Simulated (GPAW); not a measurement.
# Core-hole calculation of the Li K edge in LiMoO2 (R-3m), part 2 of 4

How does the Li K edge of LiMoO2 (R-3m) move when the bonds are compressed or stretched?

GPAW 26.7.0; X-ray absorption from dipole matrix elements to empty bands, plane-wave PAW LDA.

So far. Step 2 (Ground state of the crystal): The mesh shows no gap, so the system is treated as a metal and the core electron is put at the Fermi level (neutral cell).

## 4. Spectrum with XCH, Li atom 4

The holes are 5.5 Å apart. In GPAW the data set carries the hole's charge, so charge=0 means a charged cell and charge=-1 a neutral one. The excited electron is kept in the cell, where it fills the lowest empty states and screens the hole. After the field has converged, empty bands are computed with the density fixed and the dipole matrix elements are summed.

The absorber has 6 O at 2.05 Å (octahedral, site symmetry -3m).

File xas.py:

```python
import numpy as np
from ase import Atoms
from ase.parallel import parprint, paropen
from gpaw import GPAW, PW, FermiDirac, Mixer, MixerDif, setup_paths
from gpaw.test import gen
setup_paths.insert(0, '.')
gen('Li', name='fch1s', xcname='LDA', corehole=(1, 0, 1), write_xml=True)
from gpaw.mpi import world
world.barrier()

atoms = Atoms('Mo4O8Li4',
    cell=[[5.53854032, 0, 0],
     [2.76927016, -4.79651661, 0],
     [2.76927016, 1.59883887, -5.34983415]],
    scaled_positions=[[0, 0, 0],
     [0, 0.5, 0],
     [0.5, 0, 0],
     [0.5, 0.5, 0],
     [0.50721358, 0.24639321, 0.73917963],
     [0.50721358, 0.74639321, 0.73917963],
     [0.00721358, 0.24639321, 0.73917963],
     [0.00721358, 0.74639321, 0.73917963],
     [0.49278642, 0.75360679, 0.26082037],
     [0.49278642, 0.25360679, 0.26082037],
     [0.99278642, 0.75360679, 0.26082037],
     [0.99278642, 0.25360679, 0.26082037],
     [0, 0.5, 0.5],
     [0, 0, 0.5],
     [0.5, 0.5, 0.5],
     [0.5, 0, 0.5]],
    pbc=True)
atoms.calc = calc = GPAW(legacy_gpaw=True, mode=PW(500, force_complex_dtype=True), xc='LDA', setups={12: 'fch1s'},
    kpts={'size': (5, 5, 5), 'gamma': True}, occupations=FermiDirac(0.1),
    charge=-1, mixer=Mixer(0.1, 5, 50), maxiter=150,
    convergence={'density': 0.0001, 'eigenstates': 1e-6}, txt='scf.txt')
energy = atoms.get_potential_energy() + calc.get_reference_energy()
ef = calc.get_fermi_level()
out = dict(energy=energy, fermi=ef, forces=atoms.get_forces().tolist())
parprint(f'all-electron energy {energy:.4f} eV, Fermi level {ef:.4f} eV')
ev = np.array([[calc.get_eigenvalues(k, s) for k in range(len(calc.get_ibz_k_points()))] for s in range(calc.get_number_of_spins())])
out['homo'], out['lumo'], out['counts'] = ev[ev < ef].max(), ev[ev > ef].min(), sorted(set((ev < ef).sum((0, 2)).tolist()))
out['filled'] = (ev[:, 0] < ef).sum(1).tolist()

from ase.units import Ha
from gpaw.xas import dipole_matrix_elements
nb = int(calc.get_number_of_electrons() / 2) + 108
top, nb = nb, nb + 8 + nb // 12
nscf = calc.fixed_density(kpts={'size': (7, 7, 7), 'gamma': True}, nbands=nb,
    convergence={'bands': top, 'eigenstates': 5e-3}, maxiter=60, txt='nscf.txt')
cell = atoms.cell.array
ops = [cell.T @ U.T @ np.linalg.inv(cell.T) for U in nscf.wfs.kd.symmetry.op_scc]
E = np.arange(-6, 34, 0.1)
fwhm = np.interp(E, [4, 25], [0.9, 3.5])
Y, X, zero, highest = 0, 0, 1e9, 1e9
for spin in range(nscf.get_number_of_spins()):
    wfs = nscf.wfs
    mine = wfs.bd.get_slice()  # this rank's bands
    A = dipole_matrix_elements(wfs.setups[12])
    eps = np.zeros((wfs.kd.nibzkpts, nb))
    d = np.zeros((3, A.shape[1], wfs.kd.nibzkpts, nb), complex)
    for kpt in wfs.kpt_u:
        if kpt.s == spin and 12 in kpt.P_ani:
            eps[kpt.k, mine] = kpt.eps_n * Ha
            d[:, :, kpt.k, mine] = (kpt.weight * wfs.nspins / 2) ** 0.5 * np.inner(A, kpt.P_ani[12])
    world.sum(eps)
    world.sum(d)
    T = np.einsum('amkn,bmkn->abkn', d, d.conj()).real
    T = sum(np.einsum('ai,ijkn,bj->abkn', R, T, R) for R in ops) / len(ops)
    empty = eps > ef
    zero, highest = min(zero, eps[empty].min()), min(highest, eps[:, top - 1].min())
    lines = [(eps, T, empty)] if spin == 0 else lines + [(eps, T, empty)]
for eps, T, empty in lines:
    f = np.einsum('aakn->akn', T).reshape(3, -1)
    x = eps.ravel() - zero
    w = np.interp(x, E, fwhm) / 2.35482
    g = np.exp(-0.5 * ((E[:, None] - x) / w) ** 2) / (w * (2 * np.pi) ** 0.5)
    Y = Y + (f * empty.ravel()) @ g.T
    X = X + (f * ~empty.ravel()) @ g.T
out.update(E=E.round(2).tolist(), xas=Y.tolist(), xes=X.tolist(), zero=zero, valid=highest - zero, nk=len(eps), nb=nb)
for i in range(0, len(E), 10):
    parprint(f'{E[i]:7.2f}', *(f'{v:10.3e}' for v in Y[:, i]))
import json
with paropen('out.json', 'w') as f:
    json.dump(out, f)
```

Launch:

```
$ OMP_NUM_THREADS=1 mpirun -n 4 gpaw python xas.py
```

Numbers of over 12 decimals in the logs are rounded to 6 here.

What it wrote:

```text
Input parameters:
  charge: -1
  convergence: {density: 0.0001,
                eigenstates: 1e-06}
  kpts: {gamma: True,
         size: (5, 5, 5)}
  maxiter: 150
  mixer: {backend: pulay,
          beta: 0.1,
          method: separate,
          nmaxold: 5,
          weight: 50}
  mode: {ecut: 500.0,
         force_complex_dtype: True,
         name: pw}
  occupations: {fixmagmom: False,
                name: fermi-dirac,
                width: 0.1}
  setups: {12: fch1s}

Initialize ...

[... PAW data sets ...]

Reference energy: -457033.563284  # eV

Spin-paired calculation

[... convergence settings ...]
Symmetries present (total): 4
  [... symmetry matrices ...]

125 k-points: 5 x 5 x 5 Monkhorst-Pack grid
39 k-points in the irreducible part of the Brillouin zone
       k-points in crystal coordinates                weights
   0:     0.00000000    0.00000000    0.00000000          1/125
   1:     0.00000000    0.00000000    0.20000000          2/125
   2:     0.00000000    0.00000000    0.40000000          2/125
   3:     0.00000000    0.20000000   -0.40000000          2/125
   4:     0.00000000    0.20000000   -0.20000000          2/125
   5:     0.00000000    0.20000000    0.00000000          2/125
   6:     0.00000000    0.20000000    0.20000000          2/125
   7:     0.00000000    0.20000000    0.40000000          2/125
   8:     0.00000000    0.40000000   -0.40000000          2/125
   9:     0.00000000    0.40000000   -0.20000000          2/125
          ...
  38:     0.40000000    0.40000000    0.40000000          4/125

Wave functions: Plane wave expansion
  Cutoff energy: 500.000 eV
  Number of coefficients (min, max): 3592, 3626
  Pulay-stress correction: 0.000000 eV/Ang^3 (de/decut=0.000000)
  Using FFTW library
  Wavefunction extrapolation:
    Improved wavefunction reuse through dual PAW basis

Occupation numbers: Fermi-Dirac:
  width: 0.1000  # eV

Eigensolver
   Davidson(niter=2)

Densities:
  Coarse grid: 35*35*35 grid
  Fine grid: 70*70*70 grid
  Total Charge: 0.000000

Density mixing:
  Method: separate
  Backend: pulay
  Linear mixing parameter: 0.1
  old densities: 5
  Width of damping distribution: 1.1
  Damping of long wavelength oscillations: 50

[... Hamiltonian set-up ...]
Number of atoms: 16
Number of atomic orbitals: 100
Number of bands in calculation: 70
Number of valence electrons: 109
Bands to converge: occupied

... initialized

Initializing position-dependent things.

Density initialized from atomic densities
Creating initial wave functions:
  70 bands from LCAO basis set

         Mo     Mo

           Mo     Mo
             Li    OLi   O
                     O     O
               Li     Li

                  O      O

Atomic positions and initial magnetic moments

Positions:
   0 Mo     0.000000    0.000000    0.000000    ( 0.0000,  0.0000,  0.0000)
   1 Mo     1.384635   -2.398258    0.000000    ( 0.0000,  0.0000,  0.0000)
   2 Mo     2.769270    0.000000    0.000000    ( 0.0000,  0.0000,  0.0000)
   3 Mo     4.153905   -2.398258    0.000000    ( 0.0000,  0.0000,  0.0000)
   4 O      5.538540   -0.000000   -3.954488    ( 0.0000,  0.0000,  0.0000)
   5 O      6.923175   -2.398258   -3.954488    ( 0.0000,  0.0000,  0.0000)
   6 O      2.769270   -0.000000   -3.954488    ( 0.0000,  0.0000,  0.0000)
[...]
13 Li     1.384635    0.799419   -2.674917    ( 0.0000,  0.0000,  0.0000)
  14 Li     5.538540   -1.598839   -2.674917    ( 0.0000,  0.0000,  0.0000)
  15 Li     4.153905    0.799419   -2.674917    ( 0.0000,  0.0000,  0.0000)

Unit cell:
           periodic     x           y           z      points  spacing
  1. axis:    yes    5.538540    0.000000    0.000000    35     0.1176
  2. axis:    yes    2.769270   -4.796517    0.000000    35     0.1313
  3. axis:    yes    2.769270    1.598839   -5.349834    35     0.1529

  Lengths:   5.538540   5.538540   6.232645
  Angles:   90.000000  63.620352  60.000000

Effective grid spacing dv^(1/3) = 0.1491

iter:   1  -165.108414
iter:   2  -153.209782   -0.53  -1.04
iter:   3  -145.233037   -0.22  -1.18
iter:   4  -145.253814   -1.29  -1.44
iter:   5  -145.174039   -2.17  -1.50
iter:   6  -145.008037   -1.88  -1.68
iter:   7  -145.051183   -2.63  -2.15
iter:   8  -144.997428c  -2.84  -2.15
iter:   9  -144.993831   -3.31  -2.77
iter:  10  -144.993695c  -4.52  -3.13
iter:  11  -144.993691c  -5.48  -3.30
iter:  12  -144.993543c  -5.00  -3.37
iter:  13  -144.993563c  -6.20c -3.76
iter:  14  -144.993526c  -6.20c -3.85
iter:  15  -144.993529c  -6.78c -4.07c

Converged after 15 iterations.

Dipole moment: (-0.000000, 0.000000, 0.000000) |e|*Ang

Energy contributions relative to reference atoms: (reference = -457033.563284)

Kinetic:        +19.081621
Potential:      -39.331294
External:        +0.000000
XC:            -123.194687
Entropy (-ST):   -0.165174
Local:           -1.466582
SIC:             +0.000000
--------------------------
Free energy:   -145.076116
Extrapolated:  -144.993529

Showing only first 2 kpts
 Kpt  Band  Eigenvalues  Occupancy
  0    52      9.61461    1.99882
  0    53      9.61503    1.99882
  0    54     12.61635    0.00000
  0    55     12.70724    0.00000

  1    52      9.62846    1.99865
  1    53      9.62889    1.99864
  1    54     12.63027    0.00000
[...]
Fermi level: 10.35815

No gap
No difference between direct/indirect transitions

Forces in eV/Ang:
  0 Mo    0.00000    0.00000    0.00000
  1 Mo    0.00000    0.00000    0.00000
  2 Mo    0.00000    0.00000    0.00000
  3 Mo    0.00000    0.00000    0.00000
  4 O     0.00000    0.00014   -0.40381
  5 O     0.97758    0.56451    0.78832
  6 O     0.00000   -1.12870    0.78843
[...]
13 Li    0.00000    0.00000    0.00000
 14 Li    0.00000    0.00000    0.00000
 15 Li    0.00000    0.00000    0.00000
Scalar-relativistic atomic LDA calculation for Li (Lithium, Z=3)
Core hole in 1s state (1s occupation: 1.0)
300 radial gridpoints.
|------------------------------------------------|
|------------------------------------------------|
[... the atom generator's iteration count ...]

Energy contributions:
-------------------------
Kinetic:       +4.802428
XC:            -0.868730
Potential:     -8.792701
-------------------------
Total:         -4.859003

state      eigenvalue         ekin         rmax
-----------------------------------------------
1s^1.0 :    -3.111117     4.172383        0.342
2s^1.0 :    -0.451969     0.630045        2.146
2p^0.0 :    -0.373048     0.566752        1.896
-----------------------------------------------
(units: Bohr and Hartree)

Generating PAW setup
Kinetic energy of the core from tauc = 4.172937
Cutoffs:
rc(s)=2.000
rc(p)=2.000
rc(d)=2.000
rc(vbar)=1.800
rc(comp)=2.000
rc(nct)=2.000

Kinetic energy of the core states: 4.172383
Charge: 1.0
Core electrons: 1.0
Valence electrons: 1.0
Pseudo-core charge: 0.040575
Shape function alpha=2.500
Pseudo-electron charge 1.068451
state    eigenvalue         norm
--------------------------------
2s(1) :    -0.451969     1.027876
*s    :     0.548031
2p(0) :    -0.373048     0.945113
*p    :     0.626952
*d    :     0.000000
--------------------------------

Diagonalizing with gridspacing h=0.050

state   all-electron     PAW
-------------------------------
2s:      -0.451969    -0.451984
2p:      -0.373048    -0.373160
*d:                   -0.093511
*f:                   -0.020693
-------------------------------
<dir> UserWarning: Initial realspace grid (30,30,35) inconsistent with symmetries.
  warnings.warn(
<dir> UserWarning: Using symmetrized grid: (35,35,35).

  warnings.warn('Using symmetrized grid: ({},{},{}).\n'.format(*N_c))
<dir> UserWarning: Initial realspace grid (30,30,35) inconsistent with symmetries.
  warnings.warn(
<dir> UserWarning: Initial realspace grid (30,30,35) inconsistent with symmetries.
  warnings.warn(
<dir> UserWarning: Using symmetrized grid: (35,35,35).

  warnings.warn('Using symmetrized grid: ({},{},{}).\n'.format(*N_c))
<dir> UserWarning: Initial realspace grid (30,30,35) inconsistent with symmetries.
  warnings.warn(
<dir> UserWarning: Using symmetrized grid: (35,35,35).

  warnings.warn('Using symmetrized grid: ({},{},{}).\n'.format(*N_c))
<dir> UserWarning: Using symmetrized grid: (35,35,35).

  warnings.warn('Using symmetrized grid: ({},{},{}).\n'.format(*N_c))
all-electron energy -457178.5568 eV, Fermi level 10.3581 eV
[...]
31.00  1.575e-03  1.575e-03  8.348e-04
  32.00  1.291e-03  1.291e-03  8.015e-04
  33.00  1.043e-03  1.043e-03  8.428e-04
```

The job ended after 8.2 min (4 MPI ranks of Arm Neoverse V1, shared host; peak memory 0.87 GiB).

The Li K spectrum, Li atom 4, excited-electron core hole (neutral cell) (energy from the lowest empty level; intensity scaled to a mean of 1 over the first 20 eV; polarised curves are means over the symmetry-equivalent atoms):

```
E (eV)  isotropic  ε ⊥ c  ε ∥ c
  -2.0       0.00   0.00   0.00
  -1.4       0.00   0.00   0.00
  -0.8       0.00   0.00   0.00
  -0.2       0.02   0.02   0.01
   0.4       0.05   0.05   0.03
   1.0       0.08   0.09   0.07
   1.6       0.45   0.43   0.50
   2.2       1.10   1.15   0.98
   2.8       0.75   0.88   0.49
   3.4       0.33   0.37   0.24
   4.0       0.29   0.28   0.31
   4.6       0.84   1.01   0.51
   5.2       1.85   2.33   0.90
   5.8       2.76   3.40   1.47
   6.4       3.03   3.53   2.02
   7.0       3.07   2.81   3.59
   7.6       3.21   1.99   5.64
   8.2       2.58   1.52   4.70
   8.8       1.47   1.00   2.40
   9.4       0.90   0.59   1.52
  10.0       0.75   0.56   1.12
  10.6       0.90   0.94   0.81
  11.2       1.23   1.55   0.58
  11.8       1.43   1.95   0.39
  12.4       1.25   1.74   0.27
  13.0       0.85   1.17   0.22
  13.6       0.56   0.74   0.22
  14.2       0.46   0.55   0.26
  14.8       0.41   0.45   0.33
  15.4       0.36   0.36   0.37
  16.0       0.32   0.28   0.39
  16.6       0.29   0.25   0.37
  17.2       0.29   0.25   0.36
  17.8       0.30   0.26   0.38
  18.4       0.31   0.26   0.42
  19.0       0.33   0.25   0.48
  19.6       0.34   0.25   0.52
  20.2       0.35   0.26   0.54
  20.8       0.35   0.27   0.52
  21.4       0.35   0.28   0.48
  22.0       0.33   0.28   0.44
  22.6       0.31   0.27   0.41
  23.2       0.30   0.26   0.38
  23.8       0.29   0.25   0.36
  24.4       0.28   0.25   0.34
  25.0       0.28   0.27   0.31
  25.6       0.30   0.30   0.30
  26.2       0.33   0.34   0.30
  26.8       0.36   0.40   0.30
  27.4       0.41   0.46   0.31
  28.0       0.45   0.51   0.32
  28.6       0.48   0.56   0.33
  29.2       0.50   0.58   0.32
  29.8       0.49   0.58   0.31
  30.4       0.46   0.55   0.29
  31.0       0.43   0.51   0.27
  31.6       0.39   0.45   0.26
```

Main maxima below 24 eV (height): 2.3 eV (1.10), 7.5 eV (3.21), 11.8 eV (1.43) and 20.6 eV (0.35). A K edge sees empty p states on the absorber.

The total-energy difference is 56.90 eV. One term is added: -3.34 eV, since the hole is spin-paired here and a spin-polarised one costs that much less in the free atom (computed apart). The photon energy is then 53.56 eV. The tabulated edge of the element is 54.7 eV. The functional leaves an error in such absolute values: in the free atom LDA prices this hole 1.0 eV below PBE (computed apart), and PBE is itself good to a few eV.

## 5. Reference energy of the supercell

The cell and mesh change for the next run, so it gets a reference energy of its own.

The cell differs from the one that the last finished run ended in (a 5.539 → 5.367 Å, b 5.539 → 5.367 Å, c 6.233 → 6.040 Å).

File scf.py:

```python
import numpy as np
from ase import Atoms
from ase.parallel import parprint, paropen
from gpaw import GPAW, PW, FermiDirac, Mixer, MixerDif, setup_paths
from gpaw.test import gen
setup_paths.insert(0, '.')
gen('Li', name='nch1s', xcname='LDA', corehole=(1, 0, 0), write_xml=True)
from gpaw.mpi import world
world.barrier()

atoms = Atoms('Mo4O8Li4',
    cell=[[5.36713417, 0, 0],
     [2.68356708, -4.64807454, 0],
     [2.68356708, 1.54935818, -5.18426806]],
    scaled_positions=[[0, 0, 0],
     [0, 0.5, 0],
     [0.5, 0, 0],
     [0.5, 0.5, 0],
     [0.50721358, 0.24639321, 0.73917963],
     [0.50721358, 0.74639321, 0.73917963],
     [0.00721358, 0.24639321, 0.73917963],
     [0.00721358, 0.74639321, 0.73917963],
     [0.49278642, 0.75360679, 0.26082037],
     [0.49278642, 0.25360679, 0.26082037],
     [0.99278642, 0.75360679, 0.26082037],
     [0.99278642, 0.25360679, 0.26082037],
     [0, 0.5, 0.5],
     [0, 0, 0.5],
     [0.5, 0.5, 0.5],
     [0.5, 0, 0.5]],
    pbc=True)
atoms.calc = calc = GPAW(legacy_gpaw=True, mode=PW(500, force_complex_dtype=True), xc='LDA', setups={12: 'nch1s'},
    kpts={'size': (6, 6, 6), 'gamma': True}, occupations=FermiDirac(0.1),
    charge=0, mixer=Mixer(0.1, 5, 50), maxiter=150,
    convergence={'density': 0.0001, 'eigenstates': 1e-6}, txt='scf.txt')
energy = atoms.get_potential_energy() + calc.get_reference_energy()
ef = calc.get_fermi_level()
out = dict(energy=energy, fermi=ef, forces=atoms.get_forces().tolist())
parprint(f'all-electron energy {energy:.4f} eV, Fermi level {ef:.4f} eV')
ev = np.array([[calc.get_eigenvalues(k, s) for k in range(len(calc.get_ibz_k_points()))] for s in range(calc.get_number_of_spins())])
out['homo'], out['lumo'], out['counts'] = ev[ev < ef].max(), ev[ev > ef].min(), sorted(set((ev < ef).sum((0, 2)).tolist()))
out['filled'] = (ev[:, 0] < ef).sum(1).tolist()
import json
with paropen('out.json', 'w') as f:
    json.dump(out, f)
```

Launch:

```
$ OMP_NUM_THREADS=1 mpirun -n 4 gpaw python scf.py
```

What it wrote:

```text
Input parameters:
  convergence: {density: 0.0001,
                eigenstates: 1e-06}
  kpts: {gamma: True,
         size: (6, 6, 6)}
  maxiter: 150
  mixer: {backend: pulay,
          beta: 0.1,
          method: separate,
          nmaxold: 5,
          weight: 50}
  mode: {ecut: 500.0,
         force_complex_dtype: True,
         name: pw}
  occupations: {fixmagmom: False,
                name: fermi-dirac,
[...]
2s(1) :    -0.105610     0.995217
*s    :     0.894390
2p(0) :    -0.041382     0.995581
*p    :     0.958618
*d    :     0.000000
--------------------------------

Diagonalizing with gridspacing h=0.050

state   all-electron     PAW
-------------------------------
2s:      -0.105610    -0.105589
2p:      -0.041382    -0.041286
*d:                    0.026692
*f:                    0.061621
-------------------------------
all-electron energy -457235.3545 eV, Fermi level 10.9616 eV
[key lines of the parts left out:]
Converged after 15 iterations.
Dipole moment: (0.000000, 0.000000, 0.000000) |e|*Ang
Free energy:   -134.463605
Fermi level: 10.96164
```

The job ended after 3.3 min (4 MPI ranks; peak memory 0.45 GiB; 13 min of CPU time).

Reference energy: -457235.355 eV with the cores included.

(Continued in part 3 of 4.)

[Banner, clock and machine lines of the logs are left out without a mark of their own.]

[Logs are printed without paths, hosts, clocks, repeated set-up lines and the standing remarks that a program may print on its own settings, such as how far it seeks lower states.]

[Hosts, paths, dates, database ids (printed as entryN), source tags and the programs' standing remarks are cut or masked in the printed files.]

[Lists of maxima count a maximum above −3 eV only where it reaches 4 % of the highest in the window and stands out from its surroundings by 2 % of it (1.5 % where it reaches 55 %); shoulders and weaker maxima are passed over, and of the rest the first, up to two pre-edge ones and the few strongest are named.]
